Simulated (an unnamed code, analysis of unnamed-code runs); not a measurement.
# Substitutional N in diamond: charge-transition level against experiment, part 2 of 2

Subject: substitutional N in diamond. Wanted: its charge-transition level, in one set-up (r2SCAN, 64-site cell, r2SCAN lattice, 500 eV, k: the single point 1/4 1/4 1/4 then 2x2x2 shifted 0.5 0.5 0.5, started with the impurity moved along one bond). The model is a cell of 64 host atoms with 1 C taken out and 1 N put in. The level is the Fermi energy at which two charge states have equal formation energy, after a correction for the images of the charge. A meta-GGA costs about twice a GGA and mends lattice constants and part of the gap.

unnamed code; r2SCAN, 64-site cell, r2SCAN lattice, 500 eV, k: the single point 1/4 1/4 1/4 then 2x2x2 shifted 0.5 0.5 0.5, started with the impurity moved along one bond.

So far: The starting structure; Relaxation, charge +1.

**3. Single point, charge +1**

The relaxed structure is kept, and the final numbers are taken at the final level and k-points.

This step: plane-wave PAW DFT, r2SCAN; single point of a defect supercell.

The input, point0/input.yaml:

```yaml
crystal:
  lattice:
    - [7.12053983, 0.0, 0.0]
    - [0.0, 7.12053983, 0.0]
    - [0.0, 0.0, 7.12053983]
  atoms:
    - { symbol: C, position: [0.000314711, 4.897e-05, 0.249739527] }
    - { symbol: C, position: [0.000313011, 0.249593785, 0.000190628] }
    - { symbol: C, position: [0.249846827, 5.6728e-05, 0.000196276] }
    - { symbol: C, position: [0.248861981, 0.248611305, 0.248751488] }
    - { symbol: C, position: [0.125655472, 0.12540488, 0.376340721] }
    - { symbol: C, position: [0.125667728, 0.376192764, 0.125544066] }
    - { symbol: C, position: [0.376455719, 0.125405403, 0.125546905] }
    - { symbol: "N", position: [0.375330704, 0.37506446, 0.375194728] }
    - { symbol: C, position: [0.000262041, -9.4e-07, 0.750302297] }
    - { symbol: C, position: [0.000144785, 0.250128453, 0.500209206] }
    - { symbol: C, position: [0.250384326, -0.00011528, 0.500205672] }
    - { symbol: C, position: [0.250385499, 0.25013866, 0.750521159] }
    - { symbol: C, position: [0.125420114, 0.125173811, 0.875378222] }
    - { symbol: C, position: [0.12580864, 0.374466558, 0.625284812] }
    - { symbol: C, position: [0.374715483, 0.125557516, 0.625291205] }
    - { symbol: C, position: [0.375612701, 0.375353827, 0.875478159] }
    - { symbol: C, position: [0.000143501, 0.500074021, 0.250259247] }
    - { symbol: C, position: [0.000263406, 0.750170587, 0.00013219] }
    - { symbol: C, position: [0.250387589, 0.500077297, 1.4185e-05] }
    - { symbol: C, position: [0.250388585, 0.750379549, 0.250268783] }
    - { symbol: C, position: [0.125809429, 0.625155497, 0.37459584] }
    - { symbol: C, position: [0.125421872, 0.875248267, 0.125306552] }
    - { symbol: C, position: [0.374721983, 0.625152891, 0.125686126] }
    - { symbol: C, position: [0.375608885, 0.875342293, 0.375490037] }
    - { symbol: C, position: [0.000509065, 0.500521621, 0.750202507] }
    - { symbol: C, position: [0.000510489, 0.750063571, 0.500657978] }
    - { symbol: C, position: [0.249349838, 0.501474124, 0.50161328] }
    - { symbol: C, position: [0.249931856, 0.750047575, 0.750177931] }
    - { symbol: C, position: [0.125486975, 0.625431347, 0.87547477] }
    - { symbol: C, position: [0.125482246, 0.875341411, 0.625568076] }
    - { symbol: C, position: [0.376628696, 0.625210015, 0.625350054] }
[... 27 lines left out ...]
    - { symbol: C, position: [0.750773644, 0.500208692, 0.50034394] }
    - { symbol: C, position: [0.750536367, 0.750278172, 0.750410803] }
    - { symbol: C, position: [0.625777089, 0.625525248, 0.875562892] }
    - { symbol: C, position: [0.62577232, 0.875428574, 0.62566103] }
    - { symbol: C, position: [0.875680993, 0.625526005, 0.625653123] }
    - { symbol: C, position: [0.875580886, 0.875333862, 0.875466361] }
  host:
    repeats: [2, 2, 2]
    atoms:
      - { symbol: C, position: [0.0, 0.0, 0.5] }
      - { symbol: C, position: [0.0, 0.5, 0.0] }
      # ... 6 more atoms of the perfect host
total_charge: 1
basis:
  ecutwfc: 500
  xc_grid: 2
hamiltonian:
  xc: r2scan
kpoints:
  mp_grid: { grid: [2, 2, 2], shift: [0.5, 0.5, 0.5] }
scf:
  occupations: { method: fermi_dirac, width: 0.01 }
  max_iter: 120
output:
  forces: true
  charged_corrections:
    epsilon: 5.88
    static_epsilon: 5.88
    defect_position: [0.375, 0.375, 0.375]
  eigenvalues: true
checkpoint:
  read: "../relax0.run"
  write: "../point0.run"
  compress: false
  write_wavefunctions: true
  write_every: 100000
```

Launch:

```sh
$ dft run input.yaml --threads 2 --pin off --max-ram 3768MiB --backend cpu --events-out ev --progress --plain --runs-dir out
```

Numbers of over 12 decimals in the logs are rounded to 6 here.

Output:

```text
[...]
Warning: at least one further symmetry operation maps every atom of the structure, as the run holds it, onto an atom to within 1.61e-5 (fractional), and is not used: to satisfy it, and what else the atoms miss by up to 2.00e-5, twice [...]
[...]
Crystal: 64 atoms, lattice volume = 361.026 Å³
Basis set: ecut = 500 eV, 9093 PW (Γ), exchange–correlation on 108×108×108 points (8 copies of the dense FFT grid, shifted against one another)
Bands: 192, of which v1, the nominal top of the filled ones, is band 128 counted from 1 (127 counted from 0)
Symmetry: 1 space group operations
[...]
k-points: 4 of 8 (time reversal used)
[...]
SCF iter   6: F=-16245.581288 eV  HF=-16245.581288 eV  |F-HF|=2.60e-8  |Δ(HF+E_count)|=   5.72e-7  Δρ=4.04e-6  dr2=3.37e-8  dr2_τ=2.95e-9  ethr=3.91e-11  ⟨swp⟩=6.8  Hψ=2966  notcnv=0
SCF 1 converged in 6 iterations: F = -16245.581288 eV  dr2 = 3.37e-8
[...]
atom   2  C      0.07175455     0.07928974     0.07282388
  [... 1 atom left out ...]
  atom   4  C      0.07019476     0.06682578     0.06673623
  atom   5  C     -0.05184554    -0.05417569    -0.07149204
  atom   6  C     -0.05516505    -0.06816086    -0.05555279
  atom   7  C     -0.07137129    -0.05407043    -0.05501599
  atom   8  N      0.03630092     0.03954334     0.04116745
  [... 12 atoms left out ...]
  atom  21  C     -0.05077968    -0.05722650    -0.06420864
  [... 1 atom left out ...]
  atom  23  C     -0.06455119    -0.05458274    -0.05120808
  [... 3 atoms left out ...]
  atom  27  C     -0.00513439     0.01924696     0.01682594
  [... 14 atoms left out ...]
  atom  42  C      0.01798174    -0.00616469     0.01512620
  [... 6 atoms left out ...]
  atom  49  C      0.01610968     0.01401831    -0.00643756
  [... 15 atoms left out ...]
  max |Σ_I F_I| component: 4.76e-3 eV/Å
--- Charged-cell corrections in eV (Makov–Payne, q = +1.000 e, ε = 5.880) ---
[...]
E_corr1          = +0.487906  (monopole, q²α_M/2εL)
[...]
--- Band table (eV) ---
[...]
[... further k-points left out ...]
[key lines of the parts left out:]
SCF converged after 6 iterations
Free energy (F): -16245.581288 eV
Fermi energy:    15.225763 eV
```

Wall time 26 s (2 threads of Intel Xeon Platinum 8375C at 2.90GHz (Ice Lake), shared host); peak memory 1.4 GiB; 52 s of CPU time.

This step gave:

```yaml
free_energy: -16245.5813 eV
```

The other runs of this kind differ in structure, charge or spin alone:

| run | outcome | energy less the first (eV) | moment (μB) | time |
| --- | --- | --- | --- | --- |
| single point, charge +1 | converged | 0.0000 | 0.00 | 26 s |
| single point, charge 0 | converged | 16.6912 | 1.00 | 33 s |

**4. Charge-transition levels**

A charged cell feels its images and has its own zero of potential; this step corrects both and places the level between the host's band edges.

This step: place-levels on r2SCAN runs: charge-transition levels with image-charge correction and potential alignment at the atomic sites.

The input, levels.yaml:

```yaml
host:
  run: host.point.run
states: [point0.run, point1.run]
geometry_from:
  point0.run: relax0.run
  point1.run: relax1.run
  host.point.run: host.relax.run
```

Launch:

```sh
$ dft place-levels levels.yaml -- --threads 2 --pin off --max-ram 3768MiB
```

Output:

```text
(+1/0) 2.824 eV above the valence edge, 1.486 eV under the conduction edge
  edges by r2scan, gap 4.310 eV; the host is sampled to repeats of 20.14 Å
  the defect's cells are sampled to repeats of 20.14 Å, like sampling
  charge +1: -16245.1524 eV with its correction of +0.429 eV, at epsilon 5.88, aligned at sites: -0.0590 eV, mean over 35 atomic sites at or beyond 3.56 Å from the host's site at [0.3751, 0.3751, 0.3751] by the defect at [0.3750, 0.3750, 0.3750], with [...]
  charge 0: +0.000 eV for its dipole among its images, +0.005 omitted
  of states[0] (point0.run): how wide its charge is, is not read beside other atoms or cores, and a band state would take no correction. [...]
  of states[1] (point1.run): stability_check_not_made
```

Wall time 0.15 s (2 threads).

This step gave:

```yaml
gap: 4.310 eV
```

**5. Results**

- static dielectric constant used: 5.9
- band gap of the host: 4.31 eV
- (plus 1/0) level below the conduction-band bottom: 1.49 eV
- time of the whole chain: 4 min on 2 threads

What this shows: (+1/0) level below the conduction-band bottom: computed 1.49 eV, measured 1.7 eV; 0.21 eV shallower than the measurement. The level is counted in a gap of 4.31 eV, and the correction is screened by a dielectric constant of 5.9 from a linear-response run on the host (PBEsol). Levels hang on the band edges, which semilocal functionals place too close together. Limits: the periodic copies of the defect are only 7.1 Å apart.

[Logs are printed without paths, hosts, clocks, repeated set-up lines and the standing remarks that a program may print on its own settings, such as how far it seeks lower states.]

[Hosts, paths, dates, database ids (printed as entryN), source tags and the programs' standing remarks are cut or masked in the printed files.]

[For some hosts the program warned that the k-mesh of the response run may be too coarse for force constants and the static dielectric constant; such warnings are not shown here.]
